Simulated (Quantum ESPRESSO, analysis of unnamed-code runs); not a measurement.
# A hop of O in Al2O3 (R-3c), charge 0 (Quantum ESPRESSO), part 2 of 3

Aim: the barrier of one jump in Al2O3 (R-3c) at charge 0: O_i by the interstitialcy path. The model is a cell of 80 host atoms with 1 O put in; O is the atom that moves.

Quantum ESPRESSO 7.5; Quantum ESPRESSO plane-wave DFT, PBEsol, GBRV 1.5 PBEsol potentials; nudged elastic band between two relaxed defect structures.

So far: Starting point; Relaxation of the start point, charge 0.

## 3. Relaxation of the end point, charge 0

Level of this step: Quantum ESPRESSO plane-wave DFT, PBEsol, GBRV 1.5 PBEsol potentials; relaxation of all atoms of a defect supercell (Quantum ESPRESSO).

The end point is relaxed in the same cell and settings, so that the two energies compare. Atoms more than 3.2 Å from the middle of the hop start where the first relaxation left them, the nearer ones on or close to their ideal places, with small random displacements. A width of 0.01 eV lets levels that lie close at the Fermi energy share an electron.

A first try with fixed occupations did not converge, so this run has a small smearing.

pw.in

```
&CONTROL
  calculation = 'relax'
  prefix = 'pwscf'
  outdir = './tmp'
  pseudo_dir = './pseudo'
  tprnfor = .true.
  disk_io = 'low'
  nstep = 70
  forc_conv_thr = 0.0012
  etot_conv_thr = 0.0001
/
&SYSTEM
  ibrav = 0
  nat = 81
  ntyp = 2
  ecutwfc = 36
  ecutrho = 288
  nbnd = 199
  occupations = 'smearing'
  smearing = 'fd'
  degauss = 0.00073499
  nosym = .true.
/
&ELECTRONS
  conv_thr = 8d-08
  electron_maxstep = 100
  mixing_beta = 0.5
/
&IONS
  ion_dynamics = 'bfgs'
/
ATOMIC_SPECIES
Al    26.9815 al_pbesol_v1.uspp.F.UPF
O     15.9990 o_pbesol_v1.2.uspp.F.UPF
CELL_PARAMETERS angstrom
   4.7750098375    2.7568532680    8.6755442391
  -4.7750098375    2.7568532680    8.6755442391
   0.0000000000   -5.5137065361    8.6755442391
ATOMIC_POSITIONS crystal
Al     0.3242489951    0.3241067527    0.3246197021
Al     0.4253448845    0.4253643786    0.4270846632
[... 3 atom lines left out ...]
O      0.4724752948    0.1241674146    0.2789006189
[... 3 atom lines left out ...]
O      0.2778584147    0.4720134397    0.1260417573
[... 1 atom line left out ...]
Al     0.4256366923    0.4253377369    0.9272741198
[... 12 atom lines left out ...]
O      0.2214923501    0.5272022177    0.3761373221
[... 2 atom lines left out ...]
O      0.3741842755    0.7232538624    0.0275581575
[... 15 atom lines left out ...]
Al     0.6754932373    0.1762693196    0.1771097330
[... 14 atom lines left out ...]
O      0.6253059829    0.2784452276    0.9708158540
[... 3 atom lines left out ...]
Al     0.5729406005    0.5742993398    0.0737469009
[... 11 atom lines left out ...]
O      0.7208136001    0.5282500629    0.8755111519
[... 5 atom lines left out ...]
O      0.5284440847    0.3753232053    0.2206816826
K_POINTS gamma
```

The run is started by

```console
OMP_NUM_THREADS=1 mpirun -n 4 pw.x -in pw.in > pw.out
```

What it wrote:

```text
[shortened: banners, details of potentials and solvers, and blank lines are left out]
[banner, memory and clock lines left out]
     gamma-point specific algorithms are used
     one sub-group per band group will be used
     bravais-lattice index     =            0
     lattice parameter (alat)  =      19.4252  a.u.
     unit-cell volume          =    4624.1563 (a.u.)^3
     number of atoms/cell      =           81
     number of atomic types    =            2
     number of electrons       =       390.00
     number of Kohn-Sham states=          199
     kinetic-energy cutoff     =      36.0000  Ry
     charge density cutoff     =     288.0000  Ry
     scf convergence threshold =      8.0E-08
     mixing beta               =       0.5000
     number of iterations used =            8  plain     mixing
     energy convergence thresh.=      1.0E-04
     force convergence thresh. =      1.2E-03
     Exchange-correlation= SLA  PW   PSX  PSC
                           (   1   4  10   8   0   0   0)
     nstep                     =           70
     crystal axes: (cart. coord. in units of alat)
               a(1) = (   0.464522   0.268192   0.843974 )
               a(2) = (  -0.464522   0.268192   0.843974 )
               a(3) = (   0.000000  -0.536384   0.843974 )
     PseudoPot. # 1 for Al read from file:
     al_pbesol_v1.uspp.F.UPF
     Pseudo is Ultrasoft + core correction, Zval =  3.0
[...]
PseudoPot. # 2 for O  read from file:
     o_pbesol_v1.2.uspp.F.UPF
     Pseudo is Ultrasoft + core correction, Zval =  6.0
[...]
atomic species   valence    mass     pseudopotential
     Al                3.00    26.98150     Al( 1.00)
     O                 6.00    15.99900     O ( 1.00)
     No symmetry found
     site n.     atom                  positions (alat units)
         1        Al     tau(   1) = (   0.0000661  -0.0002370   0.8211659  )
         2        Al     tau(   2) = (  -0.0000091  -0.0009280   1.0784248  )
         3        Al     tau(   3) = (  -0.0002201  -0.0002514   0.1879133  )
         4        Al     tau(   4) = (  -0.0002531  -0.0001793   0.4468449  )
         5        O      tau(   5) = (   0.0896440  -0.1341238   0.5277439  )
         6        O      tau(   6) = (   0.1617968   0.0104170   0.7389358  )
         7        O      tau(   7) = (  -0.1627096  -0.0126242   0.5250531  )
         8        O      tau(   8) = (   0.0703243   0.1452890   0.5291247  )
[...]
number of k points=     1  Fermi-Dirac smearing, width (Ry)=  0.0007
                       cart. coord. in units 2pi/alat
        k(    1) = (   0.0000000   0.0000000   0.0000000), wk =   2.0000000
     Dense  grid:   190929 G-vectors     FFT dimensions: ( 108, 108, 108)
     Smooth grid:    67502 G-vectors     FFT dimensions: (  75,  75,  75)
     starting charge     389.9246, renormalised to     390.0000
     Self-consistent Calculation
     iteration #  1     ecut=    36.00 Ry     beta= 0.50
     total energy              =   -1798.14726570 Ry
     estimated scf accuracy    <      15.25324674 Ry
     iteration #  2     ecut=    36.00 Ry     beta= 0.50
     total energy              =   -1802.44880384 Ry
     estimated scf accuracy    <       1.87055633 Ry
     iteration #  3     ecut=    36.00 Ry     beta= 0.50
     total energy              =   -1802.63618394 Ry
     estimated scf accuracy    <       0.54301727 Ry
[...]
[... 114 further cycles ...]
[...]
estimated scf accuracy    <       0.00000087 Ry
     iteration # 10     ecut=    36.00 Ry     beta= 0.50
     total energy              =   -1802.85477504 Ry
     estimated scf accuracy    <       0.00000002 Ry
     iteration # 11     ecut=    36.00 Ry     beta= 0.50
     total energy              =   -1802.85477504 Ry
     estimated scf accuracy    <       0.00000009 Ry
     iteration # 12     ecut=    36.00 Ry     beta= 0.50
     End of self-consistent calculation
          k = 0.0000 0.0000 0.0000 (  8449 PWs)   bands (ev):
   -11.6691 -10.8384 -10.5607 -10.4702 -10.4516 -10.4262 -10.4144 -10.4090
   -10.4079 -10.3571 -10.3505 -10.3166  -9.9132  -9.7128  -9.7049  -9.4832
    -9.4724  -9.4539  -9.3141  -9.2602  -9.2402  -9.1744  -9.0127  -8.9955
    -8.9819  -8.9739  -8.8914  -8.8907  -8.8845  -8.8713  -8.8585  -8.8567
    -8.8362  -8.8219  -8.7547  -8.7458  -8.7455  -8.7353  -8.7235  -8.7151
    -8.7070  -8.6878  -8.6823  -8.5684  -8.5124  -8.5073  -8.4643  -8.4513
    -7.5955   0.6720   0.9157   1.0610   1.0636   1.1357   1.1443   1.1846
     1.4343   1.4392   1.5375   1.5622   1.8093   1.8148   1.8442   1.9294
[...]
the Fermi energy is     9.0694 ev
!    total energy              =   -1802.85477504 Ry
     estimated scf accuracy    <          2.3E-10 Ry
     smearing contrib. (-TS)   =      -0.00200699 Ry
     internal energy E=F+TS    =   -1802.85276805 Ry
     The total energy is F=E-TS. E is the sum of the following terms:
     one-electron contribution =    -301.73316454 Ry
     hartree contribution      =     437.19789537 Ry
     xc contribution           =    -500.90991988 Ry
     ewald contribution        =   -1437.40757900 Ry
     convergence has been achieved in  12 iterations
     Forces acting on atoms (cartesian axes, Ry/au):
     atom    1 type  1   force =    -0.00001872    0.00009518   -0.00003897
     atom    2 type  1   force =     0.00022643    0.00008973   -0.00053507
     atom    3 type  1   force =     0.00005572    0.00002867    0.00092275
     atom    4 type  1   force =    -0.00016642    0.00009799    0.00104610
     atom    5 type  2   force =    -0.00110882    0.00039585    0.00018935
     atom    6 type  2   force =     0.00004362   -0.00041618    0.00040307
     atom    7 type  2   force =     0.00047916    0.00050334   -0.00012049
     atom    8 type  2   force =     0.00050192   -0.00113174   -0.00005748
[...]
Total force =     0.006228     Total SCF correction =     0.000024
     Energy error            =      9.7E-05 Ry
     Gradient error          =      1.1E-03 Ry/Bohr
     bfgs converged in  10 scf cycles and   9 bfgs steps
     (criteria: energy <  1.0E-04 Ry, force <  1.2E-03 Ry/Bohr)
     End of BFGS Geometry Optimization
     Final energy             =   -1802.8547750394 Ry
Begin final coordinates
ATOMIC_POSITIONS (crystal)
Al               0.3251486668        0.3249938571        0.3258602701
Al               0.4296595527        0.4286484387        0.4271820304
Al               0.0739072741        0.0737192699        0.0741021640
Al               0.1756874587        0.1755546246        0.1766304841
O                0.2199765213        0.0315934495        0.3742982441
O                0.4718819286        0.1257985690        0.2792847805
O                0.0311972274        0.3737533355        0.2210571656
O                0.3730556004        0.2201797395        0.0333489134
[...]
End final coordinates
```

Relaxation path:

```
step  energy less that of the first step (eV)
   0                                   0.0000
   1                                  -1.4131
   2                                  -2.0390
   3                                  -2.1354
   4                                  -2.1903
   5                                  -2.2105
   6                                  -2.2216
   7                                  -2.2267
   8                                  -2.2295
   9                                  -2.2308
```

The atoms that moved most (Å):

```
atom      dx      dy      dz  length
 O49   0.174   0.051  -0.106   0.210
 O38  -0.161  -0.053   0.102   0.198
 O57   0.116  -0.137   0.068   0.192
 O26  -0.105   0.127  -0.083   0.185
 O20  -0.055  -0.142  -0.077   0.170
 O65   0.052   0.142   0.076   0.169
 Al2   0.005   0.020   0.067   0.070
 O47  -0.057   0.034  -0.006   0.067
```

Neighbours of O81 at the end:

```
atom  distance (Å)
Al63         1.859
Al44         1.867
 Al1         1.962
 Al2         1.996
 O18         2.529
 O25         2.530
 O26         2.618
  O6         2.626
```

Numbers from this step:

| Item | Value |
| --- | --- |
| highest filled level | 9.066 eV |
| lowest empty level | 9.072 eV |
| r.m.s. move of the farther half of the atoms | 0.05305 Å |
| largest move from the ideal geometry of this structure, a common shift of the far atoms taken out | 0.2009 Å |

The relaxation gained 2.231 eV and ended with a largest force component of 0.029 eV/Å. The end lies 0.001 eV above the start.

(Continued in part 3 of 3.)

[Logs are printed without paths, hosts, clocks, repeated set-up lines and the standing remarks that a program may print on its own settings, such as how far it seeks lower states.]

[Hosts, paths, dates, database ids (printed as entryN), source tags and the programs' standing remarks are cut or masked in the printed files.]
